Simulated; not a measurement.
# Magnetic state of MnCuAs from several starts, part 2 of 2

Wanted: the moments of MnCuAs and the energy of each order that was tried.

Plane-wave spin-polarised DFT; first run at PBEsol; each input names its own settings.

So far, largest site moment (μB): step 2 (run 1 (ferro ++++)) 3.72; step 3 (start 2: antiferro +−−+) 3.74; step 4 (start 3: antiferro q=(0,0,1/2) +−+−+−−+) 3.79.

In doubt: warnings of the run leave room for a lower electronic state (steps 5, 6), so energies may not be the lowest and differences between runs may mislead.

**5. Run 4 (antiferro q=(1/2,0,0) +−+−+−−+)**

Level of this step: PBEsol; plane-wave spin-polarised DFT, collinear, default PAW files, self-consistent single point.

The density is converged from the given moments; the state reached depends on that start.

The cell is doubled to 24 atoms to hold this order.

This run holds the same structure in another cell (a 6.619 → 13.239 Å, c 14.610 → 7.305 Å).

input.yaml

```yaml
crystal:
  lattice:
    - [13.2389177806, 0.0, 0.0]
    - [0.0, 3.85800336, 0.0]
    - [0.0, 0.0, 7.3049354103]
  atoms:
    - { symbol: Mn, position: [0.479195035, 0.75, 0.18632322], spin: 3.5 }
    - { symbol: Mn, position: [0.979195035, 0.75, 0.18632322], spin: -3.5 }
    - { symbol: Mn, position: [0.020804965, 0.25, 0.81367678], spin: 3.5 }
    - { symbol: Mn, position: [0.520804965, 0.25, 0.81367678], spin: -3.5 }
    - { symbol: Mn, position: [0.229195035, 0.75, 0.31367678], spin: 3.5 }
    - { symbol: Mn, position: [0.729195035, 0.75, 0.31367678], spin: -3.5 }
    - { symbol: Mn, position: [0.270804965, 0.25, 0.68632322], spin: -3.5 }
    - { symbol: Mn, position: [0.770804965, 0.25, 0.68632322], spin: 3.5 }
    - { symbol: Cu, position: [0.440080755, 0.75, 0.56237624] }
    - { symbol: Cu, position: [0.940080755, 0.75, 0.56237624] }
    - { symbol: Cu, position: [0.059919245, 0.25, 0.43762376] }
    - { symbol: Cu, position: [0.559919245, 0.25, 0.43762376] }
    - { symbol: Cu, position: [0.190080755, 0.75, 0.93762376] }
    - { symbol: Cu, position: [0.690080755, 0.75, 0.93762376] }
    - { symbol: Cu, position: [0.309919245, 0.25, 0.06237624] }
    - { symbol: Cu, position: [0.809919245, 0.25, 0.06237624] }
    - { symbol: As, position: [0.127839225, 0.75, 0.62054524] }
    - { symbol: As, position: [0.627839225, 0.75, 0.62054524] }
    - { symbol: As, position: [0.37216077, 0.25, 0.37945476] }
    - { symbol: As, position: [0.87216077, 0.25, 0.37945476] }
    - { symbol: As, position: [0.37783923, 0.75, 0.87945476] }
    - { symbol: As, position: [0.87783923, 0.75, 0.87945476] }
    - { symbol: As, position: [0.122160775, 0.25, 0.12054524] }
    - { symbol: As, position: [0.622160775, 0.25, 0.12054524] }
magnetization:
  spin_polarized: true
kpoints:
  mp_grid: { grid: [3, 10, 6] }
hamiltonian:
  xc: pbesol
scf:
  occupations: { method: fermi_dirac, width: 0.05 }
checkpoint:
  write: ground.run
  compress: false
  write_wavefunctions: false
  write_every: 100000
```

On the command line:

```bash
$ dft run input.yaml --threads 4 --pin off --max-ram 15360MiB --backend cpu --events-out ev --progress --plain --runs-dir out
```

Numbers of over 12 decimals in the logs are rounded to 6 here.

Output:

```text
[...]
Crystal: 24 atoms, lattice volume = 373.105 Å³
Basis set: ecut = 420 eV, 7273 PW (Γ)
Bands: 252, of which v1, the nominal top of the filled ones, is band 196 counted from 1 (195 counted from 0)
Symmetry: 4 space group operations
[...]
k-points: 48 of 180 (time reversal used)
[...]
Starting moments: Σ|m| = 28 μB on 8 of 24 sites
[...]
Free energy (F): -122163.191357 eV
[...]
Internal energy: -122163.145052 eV  (E = F + TS)
E sigma→0 (E₀):  -122163.168205 eV
Entropy (-TS):   -0.046305 eV (-1.929 meV/atom)
Fermi energy:    14.316197 eV
[...]
[key lines of the parts left out:]
SCF converged after 16 iterations
Magnetization: 0.0000 μB (196.0000 up, 196.0000 down)
```

The job ended after 8.3 min (4 threads of Arm Neoverse V1, shared host; peak memory 5.7 GiB).

The run ends antiferromagnetic, with moments up to 3.76 μB, 59.6 meV an atom below the first run in free energy.

**6. Start 5: antiferro q=(1/2,0,0) +−+−+−+−**

The density is converged from the given moments; the state reached depends on that start.

The cell is doubled to 24 atoms to hold this order.

input.yaml: that of step 5 with these lines changed.

```diff
@@ -12,4 +12,4 @@
     - { symbol: Mn, position: [0.729195035, 0.75, 0.31367678], spin: -3.5 }
-    - { symbol: Mn, position: [0.270804965, 0.25, 0.68632322], spin: -3.5 }
-    - { symbol: Mn, position: [0.770804965, 0.25, 0.68632322], spin: 3.5 }
+    - { symbol: Mn, position: [0.270804965, 0.25, 0.68632322], spin: 3.5 }
+    - { symbol: Mn, position: [0.770804965, 0.25, 0.68632322], spin: -3.5 }
     - { symbol: Cu, position: [0.440080755, 0.75, 0.56237624] }
```

Output:

```text
[...]
Crystal: 24 atoms, lattice volume = 373.105 Å³
Basis set: ecut = 420 eV, 7273 PW (Γ)
Bands: 252, of which v1, the nominal top of the filled ones, is band 196 counted from 1 (195 counted from 0)
Symmetry: 4 space group operations
[...]
k-points: 60 of 180
[...]
Starting moments: Σ|m| = 28 μB on 8 of 24 sites
[...]
Free energy (F): -122162.640580 eV
[...]
Internal energy: -122162.539845 eV  (E = F + TS)
E sigma→0 (E₀):  -122162.590213 eV
Entropy (-TS):   -0.100734 eV (-4.197 meV/atom)
Fermi energy:    14.217561 eV
[...]
[key lines of the parts left out:]
SCF converged after 16 iterations
Magnetization: 0.0000 μB (196.0000 up, 196.0000 down)
```

Wall time 7.4 min (4 threads); peak memory 6.9 GiB.

The run ends antiferromagnetic, with moments up to 3.75 μB, 36.6 meV an atom below the first run in free energy.

**7. The states side by side**

Lowest of the starts tried; no proof of the ground state. Ranking, by row:

```tsv
typed order	final state	order kept	energy over the lowest (meV an atom)	energy (meV a magnetic atom)	largest moment (μB)	net moment (μB a cell)	atoms
antiferro +--+	antiferromagnetic	yes	0	0	3.735	0	12
antiferro q=(1/2,0,0) +-+-+--+	antiferromagnetic	yes	6.474	19.42	3.763	0	24
antiferro q=(0,0,1/2) +-+-+--+	antiferromagnetic	yes	13.35	40.06	3.792	0	24
antiferro q=(1/2,0,0) +-+-+-+-	antiferromagnetic	yes	29.42	88.27	3.747	0	24
ferro ++++	ferromagnetic	yes	66.04	198.1	3.717	16.01	12
```

**8. Outcome**

```json
{"lowest state found": "antiferromagnetic (typed antiferro +−−+)", "largest site moment in that state": "3.74 μB", "net moment a cell in that state": "0 μB", "next state": "antiferromagnetic, 19.4 meV a magnetic atom higher"}
```

What this shows: Of the runs that finished, the antiferromagnetic state from the start «antiferro +−−+» lies lowest, with moments up to 3.74 μB, 19 meV a magnetic atom below the next, another antiferromagnetic state. The moments on Mn change by no more than 3 % between the orders, so they keep their size.

**Limits.** Only free energies at a smearing of 0.05 eV are compared; with states at the Fermi level the differences shift at zero width. Only the starts of this study were tried, which is no proof of the ground state: further patterns and wavevectors are not in the ranking. The cell is a computed entry of a database, at its computed volume; whether it is the phase that this substance takes at low temperature was not checked, so the results belong to this structure alone.

[Logs and program files are shortened in this print: banners, set-up blocks, solver, clock and traceback lines can be left out without a mark of their own.]

[Logs are printed without paths, hosts, clocks, repeated set-up lines and the standing remarks that a program may print on its own settings, such as how far it seeks lower states.]

[Hosts, paths, dates, database ids (printed as entryN), source tags and the programs' standing remarks are cut or masked in the printed files.]

[Where a cell is said to come from a database of computed structures, the database is the Materials Project.]
